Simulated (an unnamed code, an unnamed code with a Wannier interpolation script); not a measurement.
# Settings in Wannier-interpolated G0W0: CaMoO4 (I4_1/a), part 2 of 2

Wanted: errors and cost of interpolated bands of CaMoO4 (I4_1/a) under coarser or faulty settings.

unnamed code; maximally localised Wannier functions, LDA, plane waves, PAW. Known limits of the many-body steps: not at the basis limit; no spin-orbit coupling; coarse k mesh.

So far. Step 3 (Wannier model on 4×4×4): Near the gap the model misses directly solved bands by 1.4 meV r.m.s. and by 23 meV at most in the window tested. This tests the starting bands, not the corrections carried with them.

### Step 5. G0W0: 4×4×4 mesh, 650 empty bands, screening to 150 eV

G0W0 replaces the xc potential by the self-energy, built once from these orbitals. Only a window of levels is corrected, while the sums run over the empty bands that the input names.

This step: G0W0 on LDA, plane waves, PAW.

input.yaml reads:

```yaml
crystal:
  lattice:
    - [-2.6118, 2.6118, 5.71425]
    - [2.6118, -2.6118, 5.71425]
    - [2.6118, 2.6118, -5.71425]
  atoms:
    - { symbol: Ca, position: [0.75, 0.25, 0.5] }
    - { symbol: Ca, position: [0.0, 0.0, 0.0] }
    - { symbol: Mo, position: [0.25, 0.75, 0.5] }
    - { symbol: Mo, position: [0.5, 0.5, 0.0] }
    - { symbol: O, position: [0.57776, 0.98246, 0.89142] }
    - { symbol: O, position: [0.73246, 0.34104, 0.9047] }
    - { symbol: O, position: [0.09104, 0.68634, 0.10858] }
    - { symbol: O, position: [0.43634, 0.82776, 0.0953] }
    - { symbol: O, position: [0.17224, 0.26754, 0.60858] }
    - { symbol: O, position: [0.01754, 0.90896, 0.5953] }
    - { symbol: O, position: [0.65896, 0.56366, 0.39142] }
    - { symbol: O, position: [0.31366, 0.42224, 0.4047] }
kpoints:
  mp_grid: { grid: [4, 4, 4] }
hamiltonian:
  xc: lda
scf:
  occupations: { method: fixed }
gw:
  n_empty_bands: 650
  ecut_chi: 150.0
  qp_bands: [v24, c8]
  screening: { model: contour_deformation }
```

Launch:

```console
dft run input.yaml --threads 3 --pin off --max-ram 92160MiB --backend cuda --events-out ev --progress --plain --runs-dir out --devices 1 --max-vram 13GiB  # rebuilt from the run's record
```

Numbers of over 12 decimals in the logs are rounded to 6 here.

The log of the run:

```text
GPUs: using 1 of 1 available (devices: 1).
[...]
GPU FFT provider: cuFFT
GPU libraries: cuBLAS 13.8.2, cuFFT 12.4.0, cuSOLVER 12.3.4
Crystal: 12 atoms, lattice volume = 155.919 Å³
Basis set: ecut = 420 eV, 3067 PW (Γ)
Bands: 60, of which v1, the nominal top of the filled ones, is band 48 counted from 1 (47 counted from 0)
Symmetry: 8 space group operations
[...]
k-points: 14 of 64
[...]
0    32      3.4323   -26.1331     4.2963   -21.2411  0.7241     2.8277     2.8367  root
[...]
13    53     11.9519   -14.5265    -4.5863   -20.6791  0.7888    13.5502    13.5182  root
    13    54     11.9519   -14.5265    -4.5863   -20.6791  0.7888    13.5502    13.5182  root
    13    55     12.9274   -15.6259    -4.8806   -22.1580  0.7685    14.6290    14.5789  root
    13    56     12.9274   -15.6259    -4.8806   -22.1580  0.7685    14.6290    14.5789  root
[key lines of the parts left out:]
SCF converged after 7 iterations
Free energy (F): -17683.791458 eV
Fermi energy:    6.603831 eV
```

It took 8.5 min on 1 × NVIDIA H100 80GB HBM3 (shared by 6 runs) with 3 threads of AMD EPYC 7R13 (Zen 3), shared host; peak memory 2.3 GiB.

The G0W0 gap on the mesh is 5.520 eV.

### Step 6. G0W0: 2×2×2 mesh, 650 empty bands, screening to 150 eV

Changes to input.yaml since step 5:

```diff
@@ -19,3 +19,3 @@
 kpoints:
-  mp_grid: { grid: [4, 4, 4] }
+  mp_grid: { grid: [2, 2, 2] }
 hamiltonian:
```

The log of the run:

```text
GPUs: using 1 of 1 available (devices: 1).
[...]
concurrent solve slots: 2 of 3 are kept, ahead of what memory takes: no pass of the eigensolver takes more rounds on 2
[...]
GPU FFT provider: cuFFT
GPU libraries: cuBLAS 13.8.2, cuFFT 12.4.0, cuSOLVER 12.3.4
Crystal: 12 atoms, lattice volume = 155.919 Å³
Basis set: ecut = 420 eV, 3067 PW (Γ)
[...]
0    32      3.4317   -26.1769     4.3317   -21.2413  0.7228     2.8188     2.8277  root
[...]
3    53     11.9517   -14.4600    -4.6565   -20.6796  0.7874    13.5478    13.5147  root
     3    54     11.9517   -14.4600    -4.6565   -20.6796  0.7874    13.5478    13.5147  root
     3    55     12.9271   -15.5950    -4.9089   -22.1583  0.7680    14.6264    14.5815  root
     3    56     12.9271   -15.5950    -4.9089   -22.1583  0.7680    14.6264    14.5815  root
[key lines of the parts left out:]
SCF converged after 7 iterations
Free energy (F): -17683.797927 eV
Fermi energy:    6.603236 eV
```

Wall time 22 s (1 × NVIDIA H100 80GB HBM3 (shared by 6 runs) with 3 threads); peak memory 1.4 GiB; 30 s of CPU time.

The G0W0 gap on the mesh is 5.528 eV.

### Step 7. G0W0: 4×4×4 mesh, 302 empty bands, screening to 90 eV, plasmon pole

Changes to input.yaml since step 6:

```diff
@@ -19,3 +19,3 @@
 kpoints:
-  mp_grid: { grid: [2, 2, 2] }
+  mp_grid: { grid: [4, 4, 4] }
 hamiltonian:
@@ -25,5 +25,5 @@
 gw:
-  n_empty_bands: 650
-  ecut_chi: 150.0
+  n_empty_bands: 302
+  ecut_chi: 90
   qp_bands: [v24, c8]
-  screening: { model: contour_deformation }
+  screening: { model: godby_needs }
```

The log of the run:

```text
GPUs: using 1 of 1 available (devices: 1).
[...]
GPU FFT provider: cuFFT
GPU libraries: cuBLAS 13.8.2, cuFFT 12.4.0, cuSOLVER 12.3.4
Crystal: 12 atoms, lattice volume = 155.919 Å³
Basis set: ecut = 420 eV, 3067 PW (Γ)
Bands: 60, of which v1, the nominal top of the filled ones, is band 48 counted from 1 (47 counted from 0)
Symmetry: 8 space group operations
[...]
k-points: 14 of 64
[...]
0    32      3.4323   -26.1331     4.4775   -21.2411  0.7819     3.0166     3.0178  root
[...]
13    53     11.9519   -14.5265    -4.2508   -20.6791  0.8213    13.8682    13.8537  root
    13    54     11.9519   -14.5265    -4.2508   -20.6791  0.8213    13.8682    13.8537  root
    13    55     12.9274   -15.6259    -4.4428   -22.1580  0.8104    15.0369    15.0168  root
    13    56     12.9274   -15.6259    -4.4428   -22.1580  0.8104    15.0369    15.0168  root
[key lines of the parts left out:]
SCF converged after 7 iterations
Free energy (F): -17683.791458 eV
Fermi energy:    6.603831 eV
```

Elapsed: 3.4 min, on 1 × NVIDIA H100 80GB HBM3 (shared by 6 runs) with 3 threads; peak memory 2.4 GiB; 8 min of CPU time.

The G0W0 gap on the mesh is 5.606 eV.

### Step 8. Interpolated results

Times are wall times on 1 × NVIDIA H100 80GB HBM3 (shared by 6 runs) with 3 threads of AMD EPYC 7R13 (Zen 3), shared host, good to a factor of about two.

| GW mesh | empty bands | cutoff (eV) | frequency | gap on mesh (eV) | gap over zone (eV) | direct gap (eV) | valence width (eV) | GW time |
| --- | --- | --- | --- | --- | --- | --- | --- | --- |
| 4×4×4 | 650 | 150 | contour deformation | 5.520 | 5.520 | 5.520 | 4.753 | 8.5 min |
| 2×2×2 | 650 | 150 | contour deformation | 5.528 | 5.528 | 5.528 | 4.743 | 22 s |
| 4×4×4 | 302 | 90 | plasmon pole | 5.606 | 5.606 | 5.606 | 5.081 | 3.4 min |

### Step 9. What came out

| Property | Result |
| --- | --- |
| 4×4×4 mesh, 650 empty bands, screening to 150 eV | 5.52 eV |
| 2×2×2 mesh, 650 empty bands, screening to 150 eV | 5.53 eV |
| 4×4×4 mesh, 302 empty bands, screening to 90 eV, plasmon pole | 5.61 eV |

What this shows: The largest change, +0.09 eV in the gap over the zone, comes with 4×4×4 mesh, 302 empty bands, screening to 90 eV, plasmon pole. The first run is a reference, not a converged one, and where a row moves several settings no single cause can be named. Rows on another GW mesh add that mesh's corrections to the bands of the one model. Coarser Wannier mesh (4×4×4): the miss near the gap goes from under 1 (the model on 8×8×8) to 1 meV and the total spread from 40.0 to 38.2 Å². With 2×2×2 mesh, 650 empty bands, screening to 150 eV the gap over the zone moves by +0.01 eV and that on the mesh by +0.01 eV. With 4×4×4 mesh, 302 empty bands, screening to 90 eV, plasmon pole the gap over the zone moves by +0.09 eV and that on the mesh by +0.09 eV. Gaps over the zone and on the mesh differ where an edge lies off the mesh, or where a GW run starts from another density: the starting gap over the zone is 3.413 eV, on the GW meshes it is 3.413 eV and 3.414 eV. The many-body steps are scalar-relativistic: spin-orbit coupling is not in them.

[Paths, hosts, dates, memory and timing lines, banners, echoed tables and standing remarks are left out of the program output.]

[Logs are printed without paths, hosts, clocks, repeated set-up lines and the standing remarks that a program may print on its own settings, such as how far it seeks lower states.]

[Runs of the session that timed out or met a known fault of the program may be left out.]

[Hosts, paths, dates, database ids (printed as entryN), source tags and the programs' standing remarks are cut or masked in the printed files.]
